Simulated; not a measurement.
## Charge state 0 of V_O in ZnO (P6_3mc)

One charge state (0) of a vacancy in ZnO (P6_3mc), run in a cell of 72 host atoms with 1 O taken out.

Calculated with an electronic-structure code; plane-wave PAW DFT, r2SCAN; relaxation and single points of a defect supercell.

### Step 1. Starting point

The cell holds 71 atoms: 36 Zn and 35 O. Its edges and angles: a = 9.850 Å, b = 9.850 Å, c = 10.581 Å, α = 90.0°, β = 90.0°, γ = 120.0°. It derives from ZnO (space group P6_3mc). Nearest the centre at fractional (0.556, 0.444, 0.440): Zn30 at 2.00 Å, Zn61 at 2.00 Å, Zn37 at 2.00 Å, Zn33 at 2.01 Å, O28 at 3.25 Å, O59 at 3.25 Å, O35 at 3.25 Å, O32 at 3.25 Å.

Structure file:

```xyz
71
Lattice="9.8503 0.0000 0.0000 -4.9251 8.5306 0.0000 0.0000 0.0000 10.5808" Properties=species:S:1:pos:R:3 pbc="T T T"
Zn    1.6417    0.9478    2.6474
Zn    0.0000    1.8957    0.0022
O     1.6417    0.9478    4.6550
O     0.0000    1.8957    2.0098
Zn    1.6417    0.9478    7.9378
Zn    0.0000    1.8957    5.2926
O     1.6417    0.9478    9.9454
O     0.0000    1.8957    7.3002
Zn    0.0000    3.7914    2.6474
Zn   -1.6417    4.7392    0.0022
O     0.0000    3.7914    4.6550
O    -1.6417    4.7392    2.0098
Zn    0.0000    3.7914    7.9378
Zn   -1.6417    4.7392    5.2926
O     0.0000    3.7914    9.9454
O    -1.6417    4.7392    7.3002
Zn   -1.6417    6.6349    2.6474
Zn   -3.2834    7.5827    0.0022
O    -1.6417    6.6349    4.6550
O    -3.2834    7.5827    2.0098
Zn   -1.6417    6.6349    7.9378
Zn   -3.2834    7.5827    5.2926
O    -1.6417    6.6349    9.9454
O    -3.2834    7.5827    7.3002
Zn    4.9251    0.9478    2.6474
Zn    3.2834    1.8957    0.0022
O     4.9251    0.9478    4.6550
O     3.2834    1.8957    2.0098
Zn    4.9251    0.9478    7.9378
Zn    3.2834    1.8957    5.2926
O     4.9251    0.9478    9.9454
O     3.2834    1.8957    7.3002
Zn    3.2834    3.7914    2.6474
Zn    1.6417    4.7392    0.0022
O     1.6417    4.7392    2.0098
Zn    3.2834    3.7914    7.9378
Zn    1.6417    4.7392    5.2926
O     3.2834    3.7914    9.9454
O     1.6417    4.7392    7.3002
Zn    1.6417    6.6349    2.6474
Zn    0.0000    7.5827    0.0022
O     1.6417    6.6349    4.6550
O     0.0000    7.5827    2.0098
Zn    1.6417    6.6349    7.9378
Zn    0.0000    7.5827    5.2926
O     1.6417    6.6349    9.9454
O     0.0000    7.5827    7.3002
Zn    8.2085    0.9478    2.6474
Zn    6.5668    1.8957    0.0022
O     8.2085    0.9478    4.6550
O     6.5668    1.8957    2.0098
Zn    8.2085    0.9478    7.9378
Zn    6.5668    1.8957    5.2926
O     8.2085    0.9478    9.9454
O     6.5668    1.8957    7.3002
Zn    6.5668    3.7914    2.6474
Zn    4.9251    4.7392    0.0022
O     6.5668    3.7914    4.6550
O     4.9251    4.7392    2.0098
Zn    6.5668    3.7914    7.9378
Zn    4.9251    4.7392    5.2926
O     6.5668    3.7914    9.9454
O     4.9251    4.7392    7.3002
Zn    4.9251    6.6349    2.6474
Zn    3.2834    7.5827    0.0022
O     4.9251    6.6349    4.6550
O     3.2834    7.5827    2.0098
Zn    4.9251    6.6349    7.9378
Zn    3.2834    7.5827    5.2926
O     4.9251    6.6349    9.9454
O     3.2834    7.5827    7.3002
```

Known beforehand: the electronic dielectric constant, (5.30, 5.30, 5.34), and the static one, (10.07, 10.07, 10.93), from a response run on this crystal (DFPT, PBEsol) at that run's own cell.

The relaxed host is scaled by +1.5 % along all axes; the dielectric constants are those of the unstrained host.

The cell's shortest repeat is 9.9 Å.

### Step 2. Relaxation, r2SCAN

Each atom starts 0.05 Å or so off its site in a random direction: a symmetric start keeps its symmetry, and would miss off-centre moves and Jahn–Teller distortions. Forces are taken at one point at (¼, ¼, ¼).

Input file q0.relax/input.yaml:

```yaml
crystal:
  lattice:
    - [3.28341893, 0.0, 0.0]
    - [-1.64170946, 2.8435242, 0.0]
    - [0.0, 0.0, 5.29039163]
  atoms:
    - { symbol: Zn, position: [0.66666667, 0.33333333, 0.50041752] }
    - { symbol: Zn, position: [0.33333333, 0.66666667, 0.00041752] }
    - { symbol: O, position: [0.66666667, 0.33333333, 0.87989248] }
    - { symbol: O, position: [0.33333333, 0.66666667, 0.37989248] }
  supercell: [3, 3, 2]
  defects: [{ vacancy: 34 }]
basis:
  ecutwfc: 500
  xc_grid: 2
hamiltonian:
  xc: r2scan
  pseudopotentials: { kind: paw, paw: { folder: soft_1 } }
kpoints:
  mp_grid: { grid: [1, 1, 1], shift: [0.25, 0.25, 0.25] }
scf:
  occupations: { method: fixed }
  max_iter: 80
output:
  forces: true
  charged_corrections: { epsilon: [5.3, 5.3, 5.34], static_epsilon: [10.07, 10.07, 10.93] }
relax:
  f_tol: 0.02
  max_steps: 80
  random_displacement: { amplitude: 0.05, seed: 8435 }
checkpoint:
  write: "../q0.relax.run"
  compress: false
  write_wavefunctions: true
  write_every: 100000
```

Command:

```console
$ dft run input.yaml --threads 4 --pin off --max-ram 15073MiB --backend cpu --events-out ev --progress --plain --runs-dir out
```

Numbers of over 12 decimals in the logs are rounded to 6 here.

Output:

```text
[... repeated set-up lines and file paths are left out, and long positions are rounded to six places ...]
Engine: dft, aarch64-unknown-linux-gnu
Pseudopotentials: kind: paw
Pseudopotential: Zn, paw, valence charge 12, recommended cutoff 500 eV (meta_gga), soft_1/Zn.paw
Pseudopotential: O, paw, valence charge 6, recommended cutoff 500 eV (meta_gga), soft_1/O.paw
Functional definition: r2SCAN
  parameter k0 = 0.174
  parameter k1 = 0.065
  parameter a1 = 4.9479
  exchange = r2scan_x(k0 = k0, k1 = k1, a1 = a1)
  correlation = r2scan_c
Crystal: 71 atoms, lattice volume = 889.086 Å³
Basis set: ecut = 500 eV, 22617 PW (Γ), exchange–correlation on 144×144×160 points (8 copies of the dense FFT grid, shifted against one another)
Bands: 392, of which v1, the nominal top of the filled ones, is band 321 counted from 1 (320 counted from 0)
Symmetry: 1 space group operations
k-points: 1
Non-local potential: Zn, projectors of the file, l = 0: 2, l = 1: 2, l = 2: 3, l = 3: 1
Non-local potential: O, projectors of the file, l = 0: 2, l = 1: 2, l = 2: 1
PAW form: soft (Blöchl's): semilocal exchange-correlation on the pseudo side does not see the compensation charge
PAW frozen core: Zn, regenerated for the run's functional (the file was generated under x = pbe(κ = 0.804, μ = 0.219515), c = pbe(β = 0.066725))
PAW frozen core: O, regenerated for the run's functional (the file was generated under x = pbe(κ = 0.804, μ = 0.219515), c = pbe(β = 0.066725))
PAW one-centre angular grid: Zn, 590 points (default); XC on 160 Gauss nodes
PAW one-centre angular grid: O, 302 points (default); XC on 160 Gauss nodes
Initial density: superposition of atomic densities (chi_scale 0.1, normalization cell, long waves kept (reshape's long-wave potential 0.41 eV rms))
Initial wavefunctions: pseudopotential atomic-orbital guess
Functional: x = r2scan, c = r2scan; τ floored in thin density (d = 2e-4 eV/Å³)
SCF iter   1: F=—  HF=-139663.421618 eV  |F-HF|=—  |Δ(HF+E_count)|=         —  Δρ=1.21e-1  dr2=6.89e1  dr2_τ=1.15e0  ethr=3.10e-3  ⟨swp⟩=4.0  Hψ=1432  notcnv=0  defer=68
preconditioner: auto → Resta (q_TF=auto, 2.584 Å⁻¹)  ε∞=5.8  [insulator: Δε(μ)=2.184 eV  Ē_g=14.393 eV  n_scr=242 (ndim 8)  ℏωp=31.6 eV  f_vac=0.001  ε∞_Penn≈5.8]
SCF iter   2: F=—  HF=-139646.486166 eV  |F-HF|=—  |Δ(HF+E_count)|=    1.69e1  Δρ=2.87e-2  dr2=7.03e0  dr2_τ=3.21e-1  ethr=3.10e-3  ⟨swp⟩=3.0  Hψ=723  notcnv=0  defer=68
SCF iter   3: F=—  HF=-139645.523435 eV  |F-HF|=—  |Δ(HF+E_count)|=   9.63e-1  Δρ=2.06e-2  dr2=3.31e0  dr2_τ=6.79e-2  ethr=1.10e-3  ⟨swp⟩=2.0  Hψ=717  notcnv=0  defer=68
SCF iter   4: F=—  HF=-139645.523840 eV  |F-HF|=—  |Δ(HF+E_count)|=   4.05e-4  Δρ=8.13e-3  dr2=3.16e-1  dr2_τ=1.21e-2  ethr=5.16e-4  ⟨swp⟩=3.0  Hψ=618  notcnv=0  defer=69
SCF iter   5: F=—  HF=-139645.711903 eV  |F-HF|=—  |Δ(HF+E_count)|=   1.88e-1  Δρ=4.34e-3  dr2=1.54e-1  dr2_τ=1.19e-2  ethr=4.93e-5  ⟨swp⟩=2.0  Hψ=716  notcnv=0  defer=69
SCF iter   6: F=—  HF=-139645.669413 eV  |F-HF|=—  |Δ(HF+E_count)|=   4.25e-2  Δρ=1.43e-3  dr2=1.04e-2  dr2_τ=9.71e-5  ethr=2.40e-5  ⟨swp⟩=2.0  Hψ=649  notcnv=0  defer=69
SCF iter   7: F=—  HF=-139645.673856 eV  |F-HF|=—  |Δ(HF+E_count)|=   4.44e-3  Δρ=5.64e-4  dr2=1.91e-3  dr2_τ=8.81e-5  ethr=1.63e-6  ⟨swp⟩=2.0  Hψ=650  notcnv=0  defer=69
SCF iter   8: F=—  HF=-139645.674354 eV  |F-HF|=—  |Δ(HF+E_count)|=   4.98e-4  Δρ=2.96e-4  dr2=4.68e-4  dr2_τ=1.60e-5  ethr=2.98e-7  ⟨swp⟩=2.0  Hψ=643  notcnv=0  defer=67
SCF iter   9: F=—  HF=-139645.674163 eV  |F-HF|=—  |Δ(HF+E_count)|=   1.92e-4  Δρ=5.76e-5  dr2=2.49e-5  dr2_τ=8.38e-7  ethr=7.30e-8  ⟨swp⟩=2.0  Hψ=613  notcnv=0  defer=67
SCF iter  10: F=-139645.674165 eV  HF=-139645.674172 eV  |F-HF|=6.95e-6  |Δ(HF+E_count)|=   9.81e-6  Δρ=3.64e-5  dr2=8.65e-6  dr2_τ=9.50e-7  ethr=1.56e-9  ⟨swp⟩=4.0  Hψ=1324  notcnv=0
SCF 1 converged in 10 iterations: F = -139645.674165 eV  dr2 = 8.65e-6
  greatest PAW one-centre occupation: 0.987 electrons in one spin orbital (limit 2), on the Zn atom at site 29 (counted from 0), in its partial waves of l = 2
relax step   1: F+E_penalty+E_count = -139645.67416539 eV  Δ(F+E_penalty+E_count) = +0.000e0 eV  max|allowed force component| = 9.087e-1 eV/Å  Δτ_max = 0.0000 Å  (10 SCF iters, dr2 threshold 1.00e-5 eV, accepted)
[... the SCF cycles and remarks between the steps are left out from here to the last step ...]
relax step   2: F+E_penalty+E_count = -139646.35529088 eV  Δ(F+E_penalty+E_count) = -6.811e-1 eV  max|allowed force component| = 5.646e-1 eV/Å  Δτ_max = 0.0938 Å  (7 SCF iters, dr2 threshold 5.16e-5 eV, accepted)
relax step   3: F+E_penalty+E_count = -139646.75197035 eV  Δ(F+E_penalty+E_count) = -3.967e-1 eV  max|allowed force component| = 3.296e-1 eV/Å  Δτ_max = 0.1733 Å  (7 SCF iters, dr2 threshold 1.99e-5 eV, accepted)
relax step   4: F+E_penalty+E_count = -139646.77228345 eV  Δ(F+E_penalty+E_count) = -2.031e-2 eV  max|allowed force component| = 3.788e-2 eV/Å  Δτ_max = 0.0897 Å  (6 SCF iters, dr2 threshold 3.70e-5 eV, accepted)
relax step   5: F+E_penalty+E_count = -139646.77228864 eV  Δ(F+E_penalty+E_count) = -5.194e-6 eV  max|allowed force component| = 3.270e-2 eV/Å  Δτ_max = 0.0000 Å  (5 SCF iters, accepted)
SCF iter   1: F=—  HF=-139646.770791 eV  |F-HF|=—  |Δ(HF+E_count)|=         —  Δρ=4.38e-4  dr2=9.45e-4  dr2_τ=3.42e-3  ethr=2.30e-6  ⟨swp⟩=5.0  Hψ=892  notcnv=0  defer=69
SCF iter   2: F=—  HF=-139646.771893 eV  |F-HF|=—  |Δ(HF+E_count)|=   1.10e-3  Δρ=2.24e-4  dr2=1.81e-4  dr2_τ=5.34e-6  ethr=1.47e-7  ⟨swp⟩=2.0  Hψ=746  notcnv=0  defer=69
SCF iter   3: F=—  HF=-139646.771892 eV  |F-HF|=—  |Δ(HF+E_count)|=   8.69e-7  Δρ=8.09e-5  dr2=3.09e-5  dr2_τ=1.42e-6  ethr=2.82e-8  ⟨swp⟩=2.0  Hψ=613  notcnv=0  defer=65
SCF iter   4: F=—  HF=-139646.772594 eV  |F-HF|=—  |Δ(HF+E_count)|=   7.02e-4  Δρ=2.25e-5  dr2=2.80e-6  dr2_τ=1.85e-7  ethr=4.82e-9  ⟨swp⟩=2.0  Hψ=613  notcnv=0  defer=65
SCF iter   5: F=—  HF=-139646.772595 eV  |F-HF|=—  |Δ(HF+E_count)|=   8.34e-7  Δρ=7.40e-6  dr2=5.70e-7  dr2_τ=2.75e-8  ethr=4.35e-10  ⟨swp⟩=2.0  Hψ=613  notcnv=0  defer=65
SCF iter   6: F=—  HF=-139646.772595 eV  |F-HF|=—  |Δ(HF+E_count)|=   5.66e-8  Δρ=3.93e-6  dr2=1.74e-7  dr2_τ=9.76e-9  ethr=8.88e-11  ⟨swp⟩=2.0  Hψ=646  notcnv=0  defer=65
SCF iter   7: F=-139646.772595 eV  HF=-139646.772595 eV  |F-HF|=8.15e-10  |Δ(HF+E_count)|=   2.25e-8  Δρ=1.10e-6  dr2=1.05e-8  dr2_τ=3.01e-10  ethr=1.56e-11  ⟨swp⟩=4.0  Hψ=1324  notcnv=0
SCF 6 converged in 7 iterations: F = -139646.772595 eV  dr2 = 1.05e-8
relax step   6: F+E_penalty+E_count = -139646.77259505 eV  Δ(F+E_penalty+E_count) = -3.064e-4 eV  max|allowed force component| = 6.757e-3 eV/Å  Δτ_max = 0.0057 Å  (7 SCF iters, accepted)
NSCF: frozen V_eff on 1 k-points
the band table was solved once a step of the walk had ended and its energy, with any forces and stress, was formed, with the checks that follow a solve (1494 applications of the Hamiltonian). They found nothing against the state; [...]
iter 1 solved again at ethr=1.64e-12 eV; its pass at ethr=3.10e-3 eV (dr2=1.05e-8 eV) is discarded
SCF iter   1: F=—  HF=-139646.772595 eV  |F-HF|=—  |Δ(HF+E_count)|=         —  Δρ=1.10e-6  dr2=1.05e-8  dr2_τ=3.00e-10  ethr=1.64e-12  ⟨swp⟩=2.0  Hψ=1383  notcnv=0
SCF iter   2: F=-139646.772595 eV  HF=-139646.772595 eV  |F-HF|=4.66e-10  |Δ(HF+E_count)|=   1.63e-9  Δρ=6.04e-7  dr2=4.51e-9  dr2_τ=7.74e-11  ethr=1.64e-12  ⟨swp⟩=3.0  Hψ=1003  notcnv=0
SCF 7 converged in 2 iterations: F = -139646.772595 eV  dr2 = 4.51e-9
NSCF: frozen V_eff on 1 k-points
the band table was solved once a step of the walk had ended and its energy, with any forces and stress, was formed, with the checks that follow a solve (1101 applications of the Hamiltonian). They found nothing against the state; [...]
SCF converged after 2 iterations
Free energy (F): -139646.772595 eV
Harris-Foulkes:  -139646.772595 eV  (|F-HF|=4.66e-10)
Internal energy: -139646.772595 eV  (E = F + TS)
E sigma→0 (E₀):  -139646.772595 eV
Fermi energy:    6.602899 eV
--- Per-component energies (eV) ---
  E_band       = 473.852815
  E_kinetic    = 11107.176320
  E_local      = -81076.438961  (includes V_loc(G=0)·N_el)
  E_nonlocal   = 31745.607653
  E_hartree    = 30569.116336
  E_xc         = -4953.385443
  E_vxc        = -5356.143529  (∫ρ·V_xc dr)
  E_paw        = -74827.616360  (= ΣΔE_a)
  E_vpaw       = -17400.944236  (= ΣTr[D̂ρ^β])
  E_aug_tail   = 0.011884  (compensation charges beyond the density's cutoff)
  E_vtau       = 316.350108  (kinetic-family band-sum trace: ∫τ·v_τ [+ j·A + Jᵃ·Aᵃ] dr)
  E_ewald      = -52203.551878
  E_core_change = -7.692147  (= ΣΔE_core)
  E_smearing   = -0.000000  (= −TS)
  E_closure    = 0.000000  (closes the sum)
  Σ components = -139646.772595   (vs F -139646.772595, Δ=0.00e0)
--- Forces (eV/Å), atoms counted from 1 ---
  atom   1  Zn     0.00083761    -0.00271051    -0.00241940
  atom   2  Zn    -0.00162056     0.00089033     0.00040208
  [... 25 atoms left out ...]
  atom  28  O     -0.00037940     0.00490282     0.00551377
  [... 1 atom left out ...]
  atom  30  Zn    -0.00447558     0.00008025     0.00057851
  [... 1 atom left out ...]
  atom  32  O      0.00053092     0.00253547    -0.00617133
  atom  33  Zn     0.00122842    -0.00434972    -0.00529867
  [... 1 atom left out ...]
  atom  35  O      0.00302458    -0.00134228     0.00641054
  [... 1 atom left out ...]
  atom  37  Zn     0.00087677    -0.00124118     0.00184105
  [... 1 atom left out ...]
  atom  39  O      0.00097261    -0.00041925    -0.00426165
  [... 19 atoms left out ...]
  atom  59  O     -0.00400333    -0.00106841     0.00597942
  [... 1 atom left out ...]
  atom  61  Zn     0.00068263     0.00373221     0.00333043
  [... 1 atom left out ...]
  atom  63  O     -0.00215669    -0.00146087    -0.00661802
  [... 8 atoms left out ...]
  max |Σ_I F_I| component: 9.96e-3 eV/Å
--- Band table (eV) ---
  k-point 0: bands = ["-12.4400", "-12.3346", "-12.3186", "-12.2814", [... 384 left out ...] "16.6201", "16.7026", "16.7854", "16.8640"]
--- Relaxed structure (6 steps of the walk, 6 accepted, 0 SCFs on fresh bases) ---
  F+E_penalty+E_count = -139646.77259505 eV   max|allowed force component| = 6.757e-3 eV/Å
  atoms:
    - { symbol: Zn, position: [0.222666, 0.112275, 0.251042] }
    - { symbol: Zn, position: [0.111297, 0.223332, -0.000260] }
    [... 25 atoms left out ...]
    - { symbol: O, position: [0.446485, 0.227101, 0.193363] }
    [... 1 atom left out ...]
    - { symbol: Zn, position: [0.452217, 0.238328, 0.495541] }
    [... 1 atom left out ...]
    - { symbol: O, position: [0.445230, 0.224786, 0.686299] }
    - { symbol: Zn, position: [0.555441, 0.445306, 0.268567] }
    [... 1 atom left out ...]
    - { symbol: O, position: [0.446405, 0.554508, 0.193052] }
    [... 1 atom left out ...]
    - { symbol: Zn, position: [0.452193, 0.548417, 0.495094] }
    [... 1 atom left out ...]
    - { symbol: O, position: [0.445162, 0.555392, 0.686155] }
    [... 19 atoms left out ...]
    - { symbol: O, position: [0.773645, 0.554118, 0.193507] }
    [... 1 atom left out ...]
    - { symbol: Zn, position: [0.762131, 0.548349, 0.495482] }
    [... 1 atom left out ...]
    - { symbol: O, position: [0.775907, 0.555374, 0.686356] }
    [... 8 atoms left out ...]
```

It took 2.9 min on 4 threads of Arm Neoverse V2, shared host; peak memory 2.9 GiB; 11 min of CPU time.

Step by step:

```tsv
step	energy less that of the first step (eV)	largest force component (eV/Å)
1	0.0000	0.9087
2	-0.6811	0.5646
3	-1.0778	0.3296
4	-1.0981	0.0379
5	-1.0981	0.0327
6	-1.0984	0.0068
```

The atoms that moved most (Å, from the sites as typed, ahead of the random displacement, the mean shift of all atoms taken out):

```tsv
atom	dx	dy	dz	length
Zn33	-0.001	0.001	0.192	0.192
Zn37	0.116	-0.067	-0.056	0.145
Zn61	-0.114	-0.068	-0.052	0.143
Zn30	0.002	0.131	-0.052	0.141
O59	-0.029	-0.018	0.035	0.049
O28	0.001	0.035	0.034	0.049
O35	0.029	-0.015	0.031	0.045
O39	0.012	-0.008	-0.042	0.045
```

The largest force component ends at 0.0068 eV/Å, within the tolerance of 0.02 eV/Å. The energy fell by 1.10 eV, counted from the randomly displaced start.

The atoms nearest to the centre after the run:

```tsv
atom	distance (Å)
Zn33	1.813
Zn30	1.854
Zn61	1.858
Zn37	1.862
O28	3.201
O59	3.203
O32	3.210
O35	3.213
O63	3.214
O39	3.217
O27	3.250
O58	3.252
O3	3.254
O66	3.260
O11	3.260
O42	3.264
```

[end of part 1 of 2]

[Logs are printed without paths, hosts, clocks, repeated set-up lines and the standing remarks that a program may print on its own settings, such as how far it seeks lower states.]

[Hosts, paths, dates, database ids (printed as entryN), source tags and the programs' standing remarks are cut or masked in the printed files.]

[A defect's name tells the site on which it was built; relaxed atoms can leave that site.]

[For some hosts the program warned that the k-mesh of the response run may be too coarse for force constants and the static dielectric constant; such warnings are not shown here.]
